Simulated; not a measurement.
# Mg2Ge (Fm-3m): zone-centre modes under pressure

Aim: how do the optical modes of Mg2Ge (Fm-3m) move with volume?

Calculated with an electronic-structure code; DFT PBEsol, scalar-relativistic, plane waves, PAW; PAW set soft_1.

Most raw output is cut from this account.

The database entry behind the starting cell differs from later determinations by our own check (0.1 to 0.3 % short, probably kX units), so it need not match the best structure at ambient conditions.

## (1) Set-up

Symmetry: Fm-3m, No. 225, cubic system. Conventional cell: a = 6.378 Å, b = 6.378 Å, c = 6.378 Å, α = 90.00°, β = 90.00°, γ = 90.00°. Nearest to Mg lie 4 Ge at 2.76 Å. Ge has 8 Mg at 2.76 Å nearest. Farther neighbours are not listed.

## (2) Bringing the structure to rest

The cell and atoms are relaxed, since residual forces and stress would shift the frequencies.

Contents of input.yaml:

```yaml
crystal:
  lattice:
    - [0.0, 3.189, 3.189]
    - [3.189, 0.0, 3.189]
    - [3.189, 3.189, 0.0]
  atoms:
    - { symbol: Mg, position: [0.25, 0.25, 0.25] }
    - { symbol: Mg, position: [0.75, 0.75, 0.75] }
    - { symbol: Ge, position: [0.0, 0.0, 0.0] }
kpoints:
  mp_grid: { grid: [10, 10, 10] }
hamiltonian:
  xc: pbesol
  pseudopotentials: { kind: paw, paw: { folder: soft_1 }, xc_functional: pbe }
scf:
  occupations: { method: gaussian, width: 0.01 }
output:
  forces: true
  stress: true
  eigenvalues: true
relax:
  adjacent_minimum: "off"
  f_tol: 0.005
  max_steps: 80
  cell: { stress_tol: 0.05 }
```

The run is started by

```
dft run input.yaml --threads 4 --pin off --max-ram 10240MiB --backend cpu --events-out ev --progress --plain --runs-dir out
```

It took 4 s on 4 threads of Arm Neoverse V1, shared host; peak memory 0.39 GiB; 14 s of CPU time.

The steps of the relaxation:

```tsv
step	energy less that of the first step (eV)	largest force component (eV/Å)	pressure (GPa)	volume (Å³)
1	0.0000	0.0000	-0.34	64.86
2	-0.0005	0.0000	0.07	64.34
3	-0.0005	0.0000	0.00	64.43
4*	-0.0005	0.0000	0.00	64.43
```

Relaxation steps marked * repeat the geometry before them on a plane-wave basis chosen anew for their cell, so energy and pressure can jump there.

Forces are held to the 48 operations that the run works with; a distortion that breaks them can't arise in this run.

```tsv
conventional cell, symmetrised	before	after	change
a (Å)	6.378	6.364	-0.2 %
b (Å)	6.378	6.364	-0.2 %
c (Å)	6.378	6.364	-0.2 %
volume (Å³/atom)	21.62	21.48	-0.7 %
```

Final coordinates:

```xyz
3
Lattice="0.0000 3.1819 3.1819 3.1819 0.0000 3.1819 3.1819 3.1819 0.0000" Properties=species:S:1:pos:R:3 pbc="T T T"
Mg    1.5910    1.5910    1.5910
Mg    4.7729    4.7729    4.7729
Ge    0.0000    0.0000    0.0000
```

This step gave:

```
pressure          : -4.67e-4 GPa
gap on the k-mesh : 0.08199 eV
volume per atom   : 21.48 Å³
```

In this step the volume went from 21.62 to 21.48 Å³/atom.

## (3) Tight relaxation

Phonons need small forces and stress, so the relaxation is finished with tight tolerances on 12×12×12 k points.

input.yaml, the sections that differ from step 2:

```yaml
crystal:
  lattice:
    - [0.0, 3.1819484385, 3.1819484385]
    - [3.1819484385, 0.0, 3.1819484385]
    - [3.1819484385, 3.1819484385, 0.0]
  atoms:
    - { symbol: Mg, position: [0.25, 0.25, 0.25] }
    - { symbol: Mg, position: [0.75, 0.75, 0.75] }
    - { symbol: Ge, position: [0.0, 0.0, 0.0] }
kpoints:
  mp_grid: { grid: [12, 12, 12] }
output:
  forces: true
  stress: true
  eigenvalues: true
  write_density: true
  write_potential: true
  elf: true
  volumetric_format: npy
relax:
  adjacent_minimum: "off"
  f_tol: 0.001
  max_steps: 60
  cell: { stress_tol: 0.01 }
# hamiltonian, scf: as in step 2
```

It took 3.9 s on 4 threads; peak memory 0.41 GiB; 14 s of CPU time.

Little changed from the start: no atom moved by 0.005 Å and no cell edge by 0.1 %.

Numbers from this step:

```yaml
pressure: 0.005096 GPa
gap_on_the_k_mesh: 0.08256 eV
```

ELF in the ac plane of a cell with a along [110], b along [-110] and c along [001] of the cube at fractional y = 0.000, with atoms of Mg and Ge within 0.2 Å of it. It is the smooth field of the valence electrons, not physical close to the nuclei.

Values, 9 rows by 16 columns, each cell a mean:
```
0.29 0.51 0.63 0.29 0.23 0.55 0.58 0.33 0.29 0.51 0.63 0.29 0.23 0.55 0.58 0.33
0.58 0.63 0.28 0.22 0.23 0.21 0.57 0.60 0.58 0.63 0.28 0.22 0.23 0.21 0.57 0.60
0.39 0.32 0.10 0.25 0.26 0.13 0.26 0.38 0.39 0.32 0.10 0.25 0.26 0.13 0.26 0.38
0.08 0.10 0.12 0.13 0.13 0.12 0.12 0.08 0.08 0.10 0.12 0.13 0.13 0.12 0.12 0.08
0.03 0.07 0.19 0.28 0.29 0.22 0.10 0.04 0.03 0.07 0.19 0.28 0.29 0.22 0.10 0.04
0.12 0.13 0.10 0.13 0.15 0.09 0.12 0.12 0.12 0.13 0.10 0.13 0.15 0.09 0.12 0.12
0.48 0.41 0.13 0.27 0.24 0.15 0.32 0.48 0.48 0.41 0.13 0.27 0.24 0.15 0.32 0.48
0.53 0.63 0.37 0.19 0.20 0.25 0.63 0.56 0.53 0.63 0.37 0.19 0.20 0.25 0.63 0.56
0.30 0.46 0.65 0.38 0.31 0.61 0.56 0.28 0.30 0.46 0.65 0.38 0.31 0.61 0.56 0.28
```
Columns run along a (9.0 Å), rows up along c (6.4 Å), edges of the conventional cell, whose origin can differ from the input's. Atoms in or near the plane, at fractional coordinates: Mg at (0.25, 0.25), Mg at (0.75, 0.25), Mg at (0.25, 0.75), Mg at (0.75, 0.75), Ge at (0.00, 0.00), Ge at (0.50, 0.00).

Valence density in the ac plane of a cell with a along [110], b along [-110] and c along [001] of the cube at fractional y = 0.000, with atoms of Mg and Ge within 0.2 Å of it. It is the smooth field of the valence electrons, not physical close to the nuclei.

Ten steps, logarithmic in the rise over the least value, from '0' (0 e/Å³) to '9' (34 e/Å³), each cell a mean:
```
8521000001268731000001137
4211000001124321000000123
1110035300111110014410011
0000278720000000048840000
0000278720000000058840000
0000035300000000014410000
0000000000000000000000000
0000000000000000000000000
0000000000000000000000000
0000000000000000000000000
0000012100000000001100000
0000157510000000037730000
0000279720000000059850000
1100157510011100037730001
2110012100112211002200112
6411000001146521000000125
9621000001269841100001148
```
Columns run along a (9.0 Å), rows up along c (6.4 Å), edges of the conventional cell, whose origin can differ from the input's. Atoms in or near the plane, at fractional coordinates: Mg at (0.25, 0.25), Mg at (0.75, 0.25), Mg at (0.25, 0.75), Mg at (0.75, 0.75), Ge at (0.00, 0.00), Ge at (0.50, 0.00).

Electrostatic potential energy in the ac plane of a cell with a along [110], b along [-110] and c along [001] of the cube at fractional y = 0.000, with atoms of Mg and Ge within 0.2 Å of it. With pseudopotentials it is smooth inside the atoms' cores, unlike the true potential.

Values in eV, 9 rows by 16 columns, each cell a mean:
```
-13  -6   6   4   3   6  -1 -13 -13  -6   6   4   3   6  -1 -13
  3   6   1 -36 -46  -6   6   4   3   6   1 -36 -46  -6   6   4
 10   8  -2 -50 -61 -11   6   9  10   8  -2 -50 -61 -11   6   9
 10   9   6  -1  -3   5   9  10  10   9   6  -1  -3   5   9  10
 10  10   9   7   7   8  10  10  10  10   9   7   7   8  10  10
 10   9   5  -8 -13   2   8  10  10   9   5  -8 -13   2   8  10
  9   8  -3 -57 -69 -14   6   9   9   8  -3 -57 -69 -14   6   9
 -2   4   2 -22 -29  -2   5  -1  -2   4   2 -22 -29  -2   5  -1
-12  -9   6   6   6   7  -3 -13 -12  -9   6   6   6   7  -3 -13
```
Columns run along a (9.0 Å; values clipped at the 3rd and 97th percentile), rows up along c (6.4 Å), edges of the conventional cell, whose origin can differ from the input's. Atoms in or near the plane, at fractional coordinates: Mg at (0.25, 0.25), Mg at (0.75, 0.25), Mg at (0.25, 0.75), Mg at (0.75, 0.75), Ge at (0.00, 0.00), Ge at (0.50, 0.00).

The forces vanish by symmetry and the pressure is 0.005 GPa, within the tolerances set. The cell now holds 21.48 Å³/atom.

## (4) Zone-centre response at rest

The force constants come from the linear response of the density to a displacement.

The modes at rest are the reference of the series.

input.yaml, the sections that differ from step 3:

```yaml
output:
  eigenvalues: true
phonons:
  method: dfpt
# crystal, kpoints, hamiltonian, scf: as in step 3
# relax: removed
```

The job ended after 16 s (4 threads; peak memory 0.85 GiB).

Numbers from this step:

| Property | Result |
| --- | --- |
| sum-rule residual before enforcement | 2.30e-5 eV/Å² |
| point group | m-3m |
| highest optical mode at the zone centre (no LO-TO term) | 255.4 cm⁻¹ |
| lowest optical zone-centre mode | 215.8 cm⁻¹ |

Without the LO-TO term. Patterns of degenerate modes are one choice out of their space. Modes at Γ, with each element's share of the kinetic energy:

```tsv
mode	frequency (cm⁻¹)	symmetry	Mg %	Ge %
1	0.0	acoustic	40	60
2	0.0	acoustic	40	60
3	0.0	acoustic	40	60
4	215.8	T1u	60	40
5	215.8	T1u	60	40
6	215.8	T1u	60	40
7	255.4	T2g	100	0
8	255.4	T2g	100	0
9	255.4	T2g	100	0
```

Displacements in mode 6 (215.8 cm⁻¹), the largest set to 1:
```
Mg1  0.00  0.34 -1.00
Mg2  0.00  0.34 -1.00
Ge3  0.00 -0.23  0.67
```

Displacements in mode 9 (255.4 cm⁻¹), the largest set to 1:
```
Mg1  0.00 -0.66  1.00
Mg2  0.00  0.66 -1.00
Ge3  0.00  0.00  0.00
```

Before it was imposed, the acoustic sum rule was missed by 2.3e-5 eV/Å². Small misses are needed for a sound result but don't prove that mesh and cutoff are converged. The lowest optical mode is real, 216 cm⁻¹.

## (5) Ground state of a member: 1.06 times the volume at rest

The cell is set to 1.06 times the volume at rest; symmetry leaves nothing else free, so this is a single point.

input.yaml, the sections that differ from step 4:

```yaml
crystal:
  lattice:
    - [0.0, 3.2443554282, 3.2443554282]
    - [3.2443554282, 0.0, 3.2443554282]
    - [3.2443554282, 3.2443554282, 0.0]
  atoms:
    - { symbol: Mg, position: [0.25, 0.25, 0.25] }
    - { symbol: Mg, position: [0.75, 0.75, 0.75] }
    - { symbol: Ge, position: [0.0, 0.0, 0.0] }
output:
  forces: true
  stress: true
  eigenvalues: true
# kpoints, hamiltonian, scf: as in step 4
# phonons: removed
```

Run time: 1.9 s. Hardware: 4 threads; peak memory 0.39 GiB.

Numbers from this step:

* pressure: -2.708 GPa
* gap on the k-mesh: 0.1330 eV
* volume per atom: 22.77 Å³

The forces vanish by symmetry, at a pressure of -2.71 GPa.

## (6) Zone-centre modes of the member: 1.06 times the volume at rest

The zone-centre modes follow for 1.06 times the volume at rest.

Edit input.yaml of step 5 so:

```diff
@@ -17,4 +17,4 @@
 output:
-  forces: true
-  stress: true
   eigenvalues: true
+phonons:
+  method: dfpt
```

Wall time 17 s (4 threads); peak memory 0.88 GiB.

This step gave:

```
sum-rule residual before enforcement                    : 1.03e-5 eV/Å²
highest optical mode at the zone centre (no LO-TO term) : 236.3 cm⁻¹
lowest optical zone-centre mode                         : 193.5 cm⁻¹
```

Without the LO-TO term. Patterns of degenerate modes are one choice out of their space. Modes at Γ, with each element's share of the kinetic energy:

```tsv
mode	frequency (cm⁻¹)	symmetry	Mg %	Ge %
1	0.0	acoustic	40	60
2	0.0	acoustic	40	60
3	0.0	acoustic	40	60
4	193.5	T1u	60	40
5	193.5	T1u	60	40
6	193.5	T1u	60	40
7	236.3	T2g	100	0
8	236.3	T2g	100	0
9	236.3	T2g	100	0
```

Without the LO-TO term the lowest optical mode is real, 194 cm⁻¹, and the highest lies at 236.3 cm⁻¹.

Between step 4 and this run (volume ratio 1.06) the value for the highest optical mode at the zone centre (no LO-TO term) moves from 255 cm⁻¹ to 236 cm⁻¹ (-7 %).

## (7) Ground state of a member: 0.9 times the volume at rest

The cell is set to 0.9 times the volume at rest; symmetry leaves nothing else free, so this is a single point.

input.yaml, the sections that differ from step 6:

```yaml
crystal:
  lattice:
    - [0.0, 3.0721374397, 3.0721374397]
    - [3.0721374397, 0.0, 3.0721374397]
    - [3.0721374397, 3.0721374397, 0.0]
  atoms:
    - { symbol: Mg, position: [0.25, 0.25, 0.25] }
    - { symbol: Mg, position: [0.75, 0.75, 0.75] }
    - { symbol: Ge, position: [0.0, 0.0, 0.0] }
output:
  forces: true
  stress: true
  eigenvalues: true
# kpoints, hamiltonian, scf: as in step 6
# phonons: removed
```

The job ended after 1.3 s (4 threads; peak memory 0.38 GiB).

Numbers from this step:

| Item | Value |
| --- | --- |
| pressure | 6.871 GPa |
| volume per atom | 19.33 Å³ |
| gap on the k-mesh | 0 eV |

The forces vanish by symmetry, at a pressure of 6.87 GPa.

## (8) Zone-centre modes of the member: 0.9 times the volume at rest

The zone-centre modes follow for 0.9 times the volume at rest.

Edit input.yaml of step 7 so:

```diff
@@ -17,4 +17,4 @@
 output:
-  forces: true
-  stress: true
   eigenvalues: true
+phonons:
+  method: dfpt
```

It took 14 s on 4 threads; peak memory 0.8 GiB; 51 s of CPU time.

Numbers from this step:

- sum-rule residual before enforcement: 1.70e-5 eV/Å²
- highest optical mode at the zone centre (no LO-TO term): 290.7 cm⁻¹
- lowest optical zone-centre mode: 257.7 cm⁻¹

Without the LO-TO term. Patterns of degenerate modes are one choice out of their space. Modes at Γ, with each element's share of the kinetic energy:

```tsv
mode	frequency (cm⁻¹)	symmetry	Mg %	Ge %
1	0.0	acoustic	40	60
2	0.0	acoustic	40	60
3	0.0	acoustic	40	60
4	257.7	T1u	60	40
5	257.7	T1u	60	40
6	257.7	T1u	60	40
7	290.7	T2g	100	0
8	290.7	T2g	100	0
9	290.7	T2g	100	0
```

Displacements in mode 5 (257.7 cm⁻¹), the largest set to 1:
```
Mg1  0.00  0.23 -1.00
Mg2  0.00  0.23 -1.00
Ge3  0.00 -0.15  0.67
```

Displacements in mode 9 (290.7 cm⁻¹), the largest set to 1:
```
Mg1  0.00  1.00 -0.74
Mg2  0.00 -1.00  0.74
Ge3  0.00  0.00  0.00
```

The lowest optical mode is real, 258 cm⁻¹, and the highest lies at 290.7 cm⁻¹.

Between step 4 and this run (volume ratio 0.9) the value for the highest optical mode at the zone centre (no LO-TO term) moves from 255 cm⁻¹ to 291 cm⁻¹ (+14 %).

## (9) All members side by side

The members are set side by side, also those not shown above.

Each row is one cell with its response, relaxed at fixed volume as far as symmetry leaves anything free; energies are extrapolated to zero smearing, and E0 is that at rest; shape and atoms are relaxed in each cell where symmetry leaves them free; all runs use 12×12×12 k points and Gaussian smearing of 0.01 eV. State of the crystal along the series:

```tsv
volume ratio	V (Å³/atom)	pressure (GPa)	E - E0 (meV/atom)	gap on mesh (eV)
0.9	19.33	6.871	42.18	0
0.92	19.76	5.203	26.04	0.00208
0.94	20.19	3.699	14.13	0.02349
0.96	20.62	2.339	6.072	0.04413
0.98	21.05	1.112	1.473	0.06388
0.99	21.26	0.5445	0.3655	0.07335
1	21.48	0.005096	0	0.08256
1.02	21.91	-0.994	1.348	0.1002
1.04	22.34	-1.895	5.243	0.1171
1.06	22.77	-2.708	11.43	0.133
```

Each mode is tracked from rest by its pattern, and modes that stay within 0.3 cm⁻¹ of each other stand once; shape and atoms are relaxed in each cell where symmetry leaves them free; all runs use 12×12×12 k points and Gaussian smearing of 0.01 eV. Optical modes along the series:

```tsv
V (Å³/atom)	mode 4 T1u (cm⁻¹)	mode 7 T2g (cm⁻¹)
19.33	257.7	290.7
19.76	248.7	279.5
20.19	240.1	275.5
20.62	231.7	269.4
21.05	223.7	262.3
21.26	219.7	258.8
21.48	215.8	255.4
21.91	208.2	248.8
22.34	200.8	242.5
22.77	193.5	236.3
```

From cubic fits (parabolas where under five rows exist) of ln ω and P against ln V through the rows within about 4 % of rest: γ = −d ln ω / d ln V and dω/dP = γ ω / B. Slopes at rest:

```tsv
mode	fitted frequency at rest (cm⁻¹)	Grüneisen parameter γ	dω/dP (cm⁻¹/GPa)
mode 4 T1u	215.8	1.79	7.36
mode 7 T2g	255.4	1.32	6.4
```

## (10) Outcome

| Item | Value |
| --- | --- |
| members | 10 |
| highest optical mode at the zone centre (no LO-TO term), at rest | 255.4 cm⁻¹ |
| bulk modulus at rest | 52.6 GPa |
| mode 4 T1u, γ | 1.79 |
| mode 7 T2g, γ | 1.32 |

The series spans -2.7 to 6.9 GPa, and the slope at rest gives a bulk modulus of 53 GPa. Among the modes in the table of slopes γ runs from 1.32 (mode 7 T2g) to 1.79 (mode 4 T1u). One k mesh and one cutoff serve the ground states and modes of all volumes. These are harmonic frequencies at zero temperature: anharmonic shifts, linewidths and thermal expansion are left out. With no gap, or one that is small against the smearing, the frequencies hang on the k mesh and the smearing, most of all near Kohn anomalies. The PAW files were made for PBE; the program adapts parts of them to the functional of the run, but their partial waves stay those of PBE, an approximation that was not tested in this session. Only the zone centre was solved, so an instability at another wavevector cannot show here.

[Logs are printed without paths, hosts, clocks, repeated set-up lines and the standing remarks that a program may print on its own settings, such as how far it seeks lower states.]

[Hosts, paths, dates, database ids (printed as entryN), source tags and the programs' standing remarks are cut or masked in the printed files.]
